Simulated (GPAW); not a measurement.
# Y L₃-edge XANES of YN (P6_3/mmc), part 2 of 3

Aim: the near-edge shape at the Y L₃ edge of YN (P6_3/mmc), and what the core hole does to it.

GPAW 26.7.0; X-ray absorption from dipole matrix elements to empty bands, plane-wave PAW LDA.

So far. Step 2 (The field without a hole): The mesh shows a gap of 0.76 eV, so the hole is first treated in a charged cell, without the excited electron. Step 3 (Spectrum without a core hole, Y atom 1): Main maxima below 30 eV (height): 5.8 eV (3.25), 11.8 eV (0.75) and 19.4 eV (0.64). At an L edge the dipole rule selects empty d (and weakly s) states on the absorber, and the strong line at the onset measures the empty part of its d band.

**5. Spectrum with FCH, Y atom 1**

The holes are 6.4 Å apart. In GPAW the data set carries the hole's charge, so charge=0 means a charged cell and charge=-1 a neutral one. The excited electron is left out and a uniform background balances the charge. After the field has converged, empty bands are computed with the density fixed and the dipole matrix elements are summed.

File xas.py:

```python
import numpy as np
from ase import Atoms
from ase.parallel import parprint, paropen
from gpaw import GPAW, PW, FermiDirac, Mixer, MixerDif, setup_paths
from gpaw.test import gen
setup_paths.insert(0, '.')
gen('Y', name='fch2p', xcname='LDA', corehole=(2, 1, 1), write_xml=True)
from gpaw.mpi import world
world.barrier()

atoms = Atoms('Y6N6',
    cell=[[4.03987041, 0, 4.929834],
     [-2.01993521, 3.49863041, 4.929834],
     [-2.01993521, -3.49863041, 4.929834]],
    scaled_positions=[[0.41666667, 0.08333333, 0.75],
     [0.75, 0.41666667, 0.08333333],
     [0.08333333, 0.75, 0.41666667],
     [0.25, 0.58333333, 0.91666667],
     [0.58333333, 0.91666667, 0.25],
     [0.91666667, 0.25, 0.58333333],
     [0.58333333, 0.25, 0.91666667],
     [0.91666667, 0.58333333, 0.25],
     [0.25, 0.91666667, 0.58333333],
     [0.08333333, 0.41666667, 0.75],
     [0.41666667, 0.75, 0.08333333],
     [0.75, 0.08333333, 0.41666667]],
    pbc=True)
atoms.calc = calc = GPAW(legacy_gpaw=True, mode=PW(500, force_complex_dtype=True), xc='LDA', setups={0: 'fch2p'},
    kpts={'size': (3, 3, 3), 'gamma': True}, occupations=FermiDirac(0.02),
    charge=0, mixer=Mixer(0.1, 5, 50), maxiter=150,
    convergence={'density': 0.0001, 'eigenstates': 1e-6}, txt='scf.txt')
energy = atoms.get_potential_energy() + calc.get_reference_energy()
ef = calc.get_fermi_level()
out = dict(energy=energy, fermi=ef, forces=atoms.get_forces().tolist())
parprint(f'all-electron energy {energy:.4f} eV, Fermi level {ef:.4f} eV')
ev = np.array([[calc.get_eigenvalues(k, s) for k in range(len(calc.get_ibz_k_points()))] for s in range(calc.get_number_of_spins())])
out['homo'], out['lumo'], out['counts'] = ev[ev < ef].max(), ev[ev > ef].min(), sorted(set((ev < ef).sum((0, 2)).tolist()))
out['filled'] = (ev[:, 0] < ef).sum(1).tolist()

from ase.units import Ha
from gpaw.xas import dipole_matrix_elements
nb = int(calc.get_number_of_electrons() / 2) + 157
top, nb = nb, nb + 8 + nb // 12
nscf = calc.fixed_density(kpts={'size': (4, 4, 4), 'gamma': True}, nbands=nb,
    convergence={'bands': top, 'eigenstates': 5e-3}, maxiter=60, txt='nscf.txt')
cell = atoms.cell.array
ops = [cell.T @ U.T @ np.linalg.inv(cell.T) for U in nscf.wfs.kd.symmetry.op_scc]
filled = [48]  # bands filled in the ground state, by spin
E = np.arange(-6, 34, 0.1)
fwhm = np.interp(E, [4, 25], [1.5, 3.5])
Y, X, zero, highest = 0, 0, 1e9, 1e9
for spin in range(nscf.get_number_of_spins()):
    wfs = nscf.wfs
    mine = wfs.bd.get_slice()  # this rank's bands
    A = dipole_matrix_elements(wfs.setups[0])
    eps = np.zeros((wfs.kd.nibzkpts, nb))
    d = np.zeros((3, A.shape[1], wfs.kd.nibzkpts, nb), complex)
    for kpt in wfs.kpt_u:
        if kpt.s == spin and 0 in kpt.P_ani:
            eps[kpt.k, mine] = kpt.eps_n * Ha
            d[:, :, kpt.k, mine] = (kpt.weight * wfs.nspins / 2) ** 0.5 * np.inner(A, kpt.P_ani[0])
    world.sum(eps)
    world.sum(d)
    T = np.einsum('amkn,bmkn->abkn', d, d.conj()).real
    T = sum(np.einsum('ai,ijkn,bj->abkn', R, T, R) for R in ops) / len(ops)
    empty = np.ones_like(eps, bool) & (np.arange(nb) >= filled[spin])
    zero, highest = min(zero, eps[empty].min()), min(highest, eps[:, top - 1].min())
    lines = [(eps, T, empty)] if spin == 0 else lines + [(eps, T, empty)]
for eps, T, empty in lines:
    f = np.einsum('aakn->akn', T).reshape(3, -1)
    x = eps.ravel() - zero
    w = np.interp(x, E, fwhm) / 2.35482
    g = np.exp(-0.5 * ((E[:, None] - x) / w) ** 2) / (w * (2 * np.pi) ** 0.5)
    Y = Y + (f * empty.ravel()) @ g.T
    X = X + (f * ~empty.ravel()) @ g.T
out.update(E=E.round(2).tolist(), xas=Y.tolist(), xes=X.tolist(), zero=zero, valid=highest - zero, nk=len(eps), nb=nb)
for i in range(0, len(E), 10):
    parprint(f'{E[i]:7.2f}', *(f'{v:10.3e}' for v in Y[:, i]))
import json
with paropen('out.json', 'w') as f:
    json.dump(out, f)
```

The run is started by

```bash
> OMP_NUM_THREADS=1 mpirun -n 4 gpaw python xas.py
```

Numbers of over 12 decimals in the logs are rounded to 6 here.

What it wrote:

```text
Input parameters:
  convergence: {density: 0.0001,
                eigenstates: 1e-06}
  kpts: {gamma: True,
         size: (3, 3, 3)}
  maxiter: 150
  mixer: {backend: pulay,
          beta: 0.1,
          method: separate,
          nmaxold: 5,
          weight: 50}
  mode: {ecut: 500.0,
         force_complex_dtype: True,
         name: pw}
  occupations: {fixmagmom: False,
                name: fermi-dirac,
                width: 0.02}
  setups: {0: fch2p}

Initialize ...

[... PAW data sets ...]

Reference energy: -558647.277034  # eV

Spin-paired calculation

[... convergence settings ...]
Symmetries present (total): 1
  [... symmetry matrices ...]

27 k-points: 3 x 3 x 3 Monkhorst-Pack grid
14 k-points in the irreducible part of the Brillouin zone
       k-points in crystal coordinates                weights
   0:     0.00000000    0.00000000    0.00000000          1/27
   1:     0.00000000    0.00000000    0.33333333          2/27
   2:     0.00000000    0.33333333   -0.33333333          2/27
   3:     0.00000000    0.33333333    0.00000000          2/27
   4:     0.00000000    0.33333333    0.33333333          2/27
   5:     0.33333333   -0.33333333   -0.33333333          2/27
   6:     0.33333333   -0.33333333    0.00000000          2/27
   7:     0.33333333   -0.33333333    0.33333333          2/27
   8:     0.33333333    0.00000000   -0.33333333          2/27
   9:     0.33333333    0.00000000    0.00000000          2/27
          ...
  13:     0.33333333    0.33333333    0.33333333          2/27

Wave functions: Plane wave expansion
  Cutoff energy: 500.000 eV
  Number of coefficients (min, max): 5301, 5345
  Pulay-stress correction: 0.000000 eV/Ang^3 (de/decut=0.000000)
  Using FFTW library
  Wavefunction extrapolation:
    Improved wavefunction reuse through dual PAW basis

Occupation numbers: Fermi-Dirac:
  width: 0.0200  # eV

Eigensolver
   Davidson(niter=2)

Densities:
  Coarse grid: 35*35*35 grid
  Fine grid: 70*70*70 grid
  Total Charge: 1.000000

Density mixing:
  Method: separate
  Backend: pulay
  Linear mixing parameter: 0.1
  old densities: 5
  Width of damping distribution: 1.1
  Damping of long wavelength oscillations: 50

[... Hamiltonian set-up ...]
Number of atoms: 12
Number of atomic orbitals: 102
Number of bands in calculation: 62
Number of valence electrons: 96
Bands to converge: occupied

... initialized

Initializing position-dependent things.

Density initialized from atomic densities
Creating initial wave functions:
  62 bands from LCAO basis set

         N     Y   N

        Y   N     Y
         Y     N   Y

        N   Y     N

Atomic positions and initial magnetic moments

Positions:
   0 Y      0.000000   -2.332420    6.162292    ( 0.0000,  0.0000,  0.0000)
   1 Y      2.019935    1.166210    6.162292    ( 0.0000,  0.0000,  0.0000)
   2 Y     -2.019935    1.166210    6.162292    ( 0.0000,  0.0000,  0.0000)
   3 Y     -2.019935   -1.166210    8.627209    ( 0.0000,  0.0000,  0.0000)
   4 Y     -0.000000    2.332420    8.627209    ( 0.0000,  0.0000,  0.0000)
   5 Y      2.019935   -1.166210    8.627209    ( 0.0000,  0.0000,  0.0000)
   6 N     -0.000000   -2.332420    8.627209    ( 0.0000,  0.0000,  0.0000)
   7 N      2.019935    1.166210    8.627209    ( 0.0000,  0.0000,  0.0000)
   8 N     -2.019935    1.166210    8.627209    ( 0.0000,  0.0000,  0.0000)
   9 N     -2.019935   -1.166210    6.162292    ( 0.0000,  0.0000,  0.0000)
  10 N      0.000000    2.332420    6.162292    ( 0.0000,  0.0000,  0.0000)
  11 N      2.019935   -1.166210    6.162292    ( 0.0000,  0.0000,  0.0000)

Unit cell:
           periodic     x           y           z      points  spacing
  1. axis:    yes    4.039870    0.000000    4.929834    35     0.1602
  2. axis:    yes   -2.019935    3.498630    4.929834    35     0.1602
  3. axis:    yes   -2.019935   -3.498630    4.929834    35     0.1602

  Lengths:   6.373682   6.373682   6.373682
  Angles:   66.585670  66.585670  66.585670

Effective grid spacing dv^(1/3) = 0.1696

iter:   1  -137.035913
iter:   2  -128.443445   -0.40  -0.81
iter:   3  -122.090176   +0.13  -0.94
iter:   4  -122.048148   -1.19  -1.30
iter:   5  -121.894625   -1.40  -1.38
iter:   6  -121.762959   -1.34  -1.55
iter:   7  -121.711775   -2.34  -2.14
iter:   8  -121.706880   -3.76  -2.53
iter:   9  -121.706006c  -3.26  -2.62
iter:  10  -121.705002c  -3.33  -2.77
iter:  11  -121.704355c  -4.58  -2.95
iter:  12  -121.704308c  -4.92  -3.12
iter:  13  -121.704319c  -5.24  -3.20
iter:  14  -121.704352c  -4.48  -3.37
iter:  15  -121.704280c  -5.62  -3.45
iter:  16  -121.704286c  -5.39  -3.74
iter:  17  -121.704274c  -6.06c -3.94
iter:  18  -121.704275c  -6.35c -4.39c

Converged after 18 iterations.

Dipole moment: (0.123346, -0.254989, -0.227667) |e|*Ang

Energy contributions relative to reference atoms: (reference = -558647.277034)

Kinetic:         -9.561858
Potential:      -18.333196
External:        +0.000000
XC:             -91.882726
Entropy (-ST):   -0.000001
Local:           -1.926495
SIC:             +0.000000
--------------------------
Free energy:   -121.704275
Extrapolated:  -121.704275

Showing only first 2 kpts
 Kpt  Band  Eigenvalues  Occupancy
  0    46      5.09684    2.00000
  0    47      6.21983    1.99996
  0    48      7.78986    0.00000
  0    49      7.78986    0.00000

  1    46      5.18541    2.00000
  1    47      5.52567    2.00000
  1    48      7.82779    0.00000
[...]
Fermi level: 6.43644

Gap: 0.447 eV
Transition (v -> c):
  (s=0, k=0, n=47, [0.00, 0.00, 0.00]) -> (s=0, k=13, n=48, [0.33, 0.33, 0.33])
Direct/indirect transitions are different
Direct gap: 0.712 eV
Transition at: (s=0, k=13, n=47, [0.33, 0.33, 0.33])

Forces in eV/Ang:
  0 Y    -0.00000   -0.00001    0.00000
  1 Y     0.00001    0.00000    0.18421
  2 Y    -0.00001    0.00001   -0.18421
  3 Y    -0.11761   -0.06790   -0.00000
  4 Y     0.11761   -0.06790   -0.00000
  5 Y     0.00000    0.13580   -0.00000
  6 N    -0.00012    0.00020   -1.23493
  7 N    -0.00012   -0.00021    0.00000
  8 N     0.00023    0.00001    1.23493
  9 N     1.64898   -0.95180   -0.00001
 10 N     0.00011    1.90378    0.00000
 11 N    -1.64910   -0.95199    0.00000
Scalar-relativistic atomic LDA calculation for Y (Yttrium, Z=39)
Core hole in 2p state (2p occupation: 5.0)
750 radial gridpoints.
|------------------------------------------------|
|------------------------------------------------|
[... the atom generator's iteration count ...]

Energy contributions:
-------------------------
Kinetic:    +3390.169410
XC:          -101.586326
Potential:  -6591.707672
-------------------------
Total:      -3303.124588

state      eigenvalue         ekin         rmax
-----------------------------------------------
1s^2.0 :  -624.020649   785.933785        0.025
2s^2.0 :   -88.104979   159.718374        0.140
2p^5.0 :   -79.278025   154.656858        0.112
3s^2.0 :   -14.821145    41.563665        0.416
3p^6.0 :   -11.851076    38.628153        0.408
3d^10.0:    -6.902769    34.281661        0.347
4s^2.0 :    -2.317952     8.978980        1.088
4p^6.0 :    -1.537864     7.230238        1.182
4d^1.0 :    -0.465087     3.600285        1.531
5s^2.0 :    -0.408502     1.464135        2.930
5p^0.0 :    -0.262947     1.007025        3.543
-----------------------------------------------
(units: Bohr and Hartree)

Generating PAW setup
Kinetic energy of the core from tauc = 3378.447297
Cutoffs:
rc(s)=2.510
rc(p)=2.490
rc(d)=2.430
rc(vbar)=2.450
rc(comp)=2.410
rc(nct)=2.510

Kinetic energy of the core states: 3322.301470
Charge: 1.0
Core electrons: 27.0
Valence electrons: 11.0
Pseudo-core charge: 0.001449
Shape function alpha=1.722
Pseudo-electron charge 6.524097
state    eigenvalue         norm
--------------------------------
4s(2) :    -2.317952     0.579399
5s(2) :    -0.408502     0.963008
4p(6) :    -1.537864     0.451215
5p(0) :    -0.262947     0.957472
4d(1) :    -0.465087     0.730544
*d    :     0.534913
--------------------------------

Diagonalizing with gridspacing h=0.050

state   all-electron     PAW
-------------------------------
4s:      -2.317952    -2.318410
4p:      -1.537864    -1.538528
4d:      -0.465087    -0.465594
*f:                   -0.036509
-------------------------------
all-electron energy -558768.9813 eV, Fermi level 6.4364 eV
[...]
31.00  1.413e-05  1.413e-05  1.600e-05
  32.00  1.377e-05  1.377e-05  1.588e-05
  33.00  1.341e-05  1.341e-05  1.491e-05
```

Run time: 2.9 min. Hardware: 4 MPI ranks of Intel Xeon 6975P-C (Granite Rapids), shared host; peak memory 0.65 GiB; 12 min of CPU time.

The Y L₃ spectrum, Y atom 1, full core hole (charged cell) (energy from the lowest empty level; intensity scaled to a mean of 1 over the first 20 eV; polarised curves are means over the symmetry-equivalent atoms):

| E (eV) | isotropic | ε ⊥ c | ε ∥ c |
| --- | --- | --- | --- |
| -2.00 | 0.00 | 0.00 | 0.00 |
| -1.25 | 0.01 | 0.01 | 0.02 |
| -0.50 | 0.15 | 0.13 | 0.20 |
| 0.25 | 0.78 | 0.70 | 0.94 |
| 1.00 | 1.90 | 1.84 | 2.02 |
| 1.75 | 2.37 | 2.45 | 2.21 |
| 2.50 | 2.22 | 2.36 | 1.93 |
| 3.25 | 2.86 | 3.01 | 2.57 |
| 4.00 | 3.62 | 3.55 | 3.76 |
| 4.75 | 2.63 | 2.51 | 2.86 |
| 5.50 | 1.36 | 1.34 | 1.40 |
| 6.25 | 0.80 | 0.77 | 0.87 |
| 7.00 | 0.49 | 0.45 | 0.57 |
| 7.75 | 0.34 | 0.30 | 0.41 |
| 8.50 | 0.31 | 0.28 | 0.37 |
| 9.25 | 0.34 | 0.34 | 0.33 |
| 10.00 | 0.42 | 0.46 | 0.33 |
| 10.75 | 0.52 | 0.59 | 0.37 |
| 11.50 | 0.56 | 0.64 | 0.40 |
| 12.25 | 0.54 | 0.61 | 0.41 |
| 13.00 | 0.51 | 0.55 | 0.43 |
| 13.75 | 0.49 | 0.51 | 0.46 |
| 14.50 | 0.47 | 0.46 | 0.48 |
| 15.25 | 0.44 | 0.41 | 0.49 |
| 16.00 | 0.41 | 0.38 | 0.48 |
| 16.75 | 0.41 | 0.38 | 0.46 |
| 17.50 | 0.44 | 0.42 | 0.47 |
| 18.25 | 0.48 | 0.47 | 0.51 |
| 19.00 | 0.51 | 0.49 | 0.56 |
| 19.75 | 0.51 | 0.48 | 0.57 |
| 20.50 | 0.46 | 0.43 | 0.53 |
| 21.25 | 0.40 | 0.37 | 0.47 |
| 22.00 | 0.35 | 0.32 | 0.40 |
| 22.75 | 0.33 | 0.31 | 0.37 |
| 23.50 | 0.35 | 0.33 | 0.38 |
| 24.25 | 0.38 | 0.38 | 0.40 |
| 25.00 | 0.43 | 0.44 | 0.42 |
| 25.75 | 0.47 | 0.49 | 0.43 |
| 26.50 | 0.51 | 0.55 | 0.44 |
| 27.25 | 0.55 | 0.59 | 0.45 |
| 28.00 | 0.58 | 0.63 | 0.49 |
| 28.75 | 0.61 | 0.65 | 0.55 |
| 29.50 | 0.64 | 0.65 | 0.62 |
| 30.25 | 0.65 | 0.64 | 0.68 |
| 31.00 | 0.66 | 0.63 | 0.71 |
| 31.75 | 0.65 | 0.62 | 0.71 |

Main maxima below 30 eV (height): 1.6 eV (2.37), 4.0 eV (3.62), 11.6 eV (0.56) and 19.2 eV (0.52). 

**6. Excitation energy, Y atom 1**

With the excited electron kept in the cell the system stays neutral, and the energy difference is an excitation energy by itself. In a small cell that electron takes up a good share of the lowest empty band, or all of one, which shifts the value from the true onset.

Changed against the first core-hole run: core hole to XCH, with the smearing that suits a partly filled band.

File scf.py:

```python
import numpy as np
from ase import Atoms
from ase.parallel import parprint, paropen
from gpaw import GPAW, PW, FermiDirac, Mixer, MixerDif, setup_paths
from gpaw.test import gen
setup_paths.insert(0, '.')
gen('Y', name='fch2p', xcname='LDA', corehole=(2, 1, 1), write_xml=True)
from gpaw.mpi import world
world.barrier()

atoms = Atoms('Y6N6',
    cell=[[4.03987041, 0, 4.929834],
     [-2.01993521, 3.49863041, 4.929834],
     [-2.01993521, -3.49863041, 4.929834]],
    scaled_positions=[[0.41666667, 0.08333333, 0.75],
     [0.75, 0.41666667, 0.08333333],
     [0.08333333, 0.75, 0.41666667],
     [0.25, 0.58333333, 0.91666667],
     [0.58333333, 0.91666667, 0.25],
     [0.91666667, 0.25, 0.58333333],
     [0.58333333, 0.25, 0.91666667],
     [0.91666667, 0.58333333, 0.25],
     [0.25, 0.91666667, 0.58333333],
     [0.08333333, 0.41666667, 0.75],
     [0.41666667, 0.75, 0.08333333],
     [0.75, 0.08333333, 0.41666667]],
    pbc=True)
atoms.calc = calc = GPAW(legacy_gpaw=True, mode=PW(500, force_complex_dtype=True), xc='LDA', setups={0: 'fch2p'},
    kpts={'size': (3, 3, 3), 'gamma': True}, occupations=FermiDirac(0.04),
    charge=-1, mixer=Mixer(0.1, 5, 50), maxiter=150,
    convergence={'density': 0.0001, 'eigenstates': 1e-6}, txt='scf.txt')
energy = atoms.get_potential_energy() + calc.get_reference_energy()
ef = calc.get_fermi_level()
out = dict(energy=energy, fermi=ef, forces=atoms.get_forces().tolist())
parprint(f'all-electron energy {energy:.4f} eV, Fermi level {ef:.4f} eV')
ev = np.array([[calc.get_eigenvalues(k, s) for k in range(len(calc.get_ibz_k_points()))] for s in range(calc.get_number_of_spins())])
out['homo'], out['lumo'], out['counts'] = ev[ev < ef].max(), ev[ev > ef].min(), sorted(set((ev < ef).sum((0, 2)).tolist()))
out['filled'] = (ev[:, 0] < ef).sum(1).tolist()
import json
with paropen('out.json', 'w') as f:
    json.dump(out, f)
```

The run is started by

```bash
> OMP_NUM_THREADS=1 mpirun -n 4 gpaw python scf.py
```

What it wrote:

```text
Input parameters:
  charge: -1
  convergence: {density: 0.0001,
                eigenstates: 1e-06}
  kpts: {gamma: True,
         size: (3, 3, 3)}
  maxiter: 150
  mixer: {backend: pulay,
          beta: 0.1,
          method: separate,
          nmaxold: 5,
          weight: 50}
  mode: {ecut: 500.0,
         force_complex_dtype: True,
         name: pw}
  occupations: {fixmagmom: False,
[...]
5s(2) :    -0.408502     0.963008
4p(6) :    -1.537864     0.451215
5p(0) :    -0.262947     0.957472
4d(1) :    -0.465087     0.730544
*d    :     0.534913
--------------------------------

Diagonalizing with gridspacing h=0.050

state   all-electron     PAW
-------------------------------
4s:      -2.317952    -2.318410
4p:      -1.537864    -1.538528
4d:      -0.465087    -0.465594
*f:                   -0.036509
-------------------------------
all-electron energy -558761.6380 eV, Fermi level 7.5562 eV
[key lines of the parts left out:]
Converged after 17 iterations.
Dipole moment: (0.117575, -0.181674, -0.205915) |e|*Ang
Free energy:   -114.369750
Fermi level: 7.55619
```

It took 28 s on 4 MPI ranks; peak memory 0.32 GiB.

**7. Reference energy of the cell**

The cell and mesh change for the next run, so it gets a reference energy of its own.

File scf.py:

```python
import numpy as np
from ase import Atoms
from ase.parallel import parprint, paropen
from gpaw import GPAW, PW, FermiDirac, Mixer, MixerDif, setup_paths
from gpaw.test import gen
setup_paths.insert(0, '.')
gen('Y', name='nch2p', xcname='LDA', corehole=(2, 1, 0), write_xml=True)
from gpaw.mpi import world
world.barrier()

atoms = Atoms('Y2N2',
    cell=[[4.03987041, 0, 0],
     [-2.01993521, 3.49863041, 0],
     [0, 0, 4.929834]],
    scaled_positions=[[0.66666667, 0.33333333, 0.25],
     [0.33333333, 0.66666667, 0.75],
     [0.66666667, 0.33333333, 0.75],
     [0.33333333, 0.66666667, 0.25]],
    pbc=True)
atoms.calc = calc = GPAW(legacy_gpaw=True, mode=PW(500, force_complex_dtype=True), xc='LDA', setups={0: 'nch2p'},
    kpts={'size': (5, 5, 4), 'gamma': True}, occupations=FermiDirac(0.02),
    charge=0, mixer=Mixer(0.1, 5, 50), maxiter=150,
    convergence={'density': 0.0001, 'eigenstates': 1e-6}, txt='scf.txt')
energy = atoms.get_potential_energy() + calc.get_reference_energy()
ef = calc.get_fermi_level()
out = dict(energy=energy, fermi=ef, forces=atoms.get_forces().tolist())
parprint(f'all-electron energy {energy:.4f} eV, Fermi level {ef:.4f} eV')
ev = np.array([[calc.get_eigenvalues(k, s) for k in range(len(calc.get_ibz_k_points()))] for s in range(calc.get_number_of_spins())])
out['homo'], out['lumo'], out['counts'] = ev[ev < ef].max(), ev[ev > ef].min(), sorted(set((ev < ef).sum((0, 2)).tolist()))
out['filled'] = (ev[:, 0] < ef).sum(1).tolist()
import json
with paropen('out.json', 'w') as f:
    json.dump(out, f)
```

What it wrote:

```text
Input parameters:
  convergence: {density: 0.0001,
                eigenstates: 1e-06}
  kpts: {gamma: True,
         size: (5, 5, 4)}
  maxiter: 150
  mixer: {backend: pulay,
          beta: 0.1,
          method: separate,
          nmaxold: 5,
          weight: 50}
  mode: {ecut: 500.0,
         force_complex_dtype: True,
         name: pw}
  occupations: {fixmagmom: False,
                name: fermi-dirac,
[...]
5s(2) :    -0.155371     0.971849
4p(6) :    -1.027192     0.548140
5p(0) :    -0.054980     0.976393
4d(1) :    -0.097195     0.865310
*d    :     0.902805
--------------------------------

Diagonalizing with gridspacing h=0.050

state   all-electron     PAW
-------------------------------
4s:      -1.763072    -1.763529
4p:      -1.027192    -1.027856
4d:      -0.097195    -0.097523
*f:                    0.059866
-------------------------------
all-electron energy -186952.1819 eV, Fermi level 6.8004 eV
[key lines of the parts left out:]
Converged after 13 iterations.
Dipole moment: (0.000000, -0.000000, -0.000000) |e|*Ang
Free energy:    -34.660117
Fermi level: 6.80041
```

Elapsed: 9.4 s, on 4 MPI ranks; peak memory 0.2 GiB.

[end of part 2 of 3]

[Banner, clock and machine lines of the logs are left out without a mark of their own.]

[Logs are printed without paths, hosts, clocks, repeated set-up lines and the standing remarks that a program may print on its own settings, such as how far it seeks lower states.]

[Hosts, paths, dates, database ids (printed as entryN), source tags and the programs' standing remarks are cut or masked in the printed files.]

[Lists of maxima count a maximum above −3 eV only where it reaches 4 % of the highest in the window and stands out from its surroundings by 2 % of it (1.5 % where it reaches 55 %); shoulders and weaker maxima are passed over, and of the rest the first, up to two pre-edge ones and the few strongest are named.]
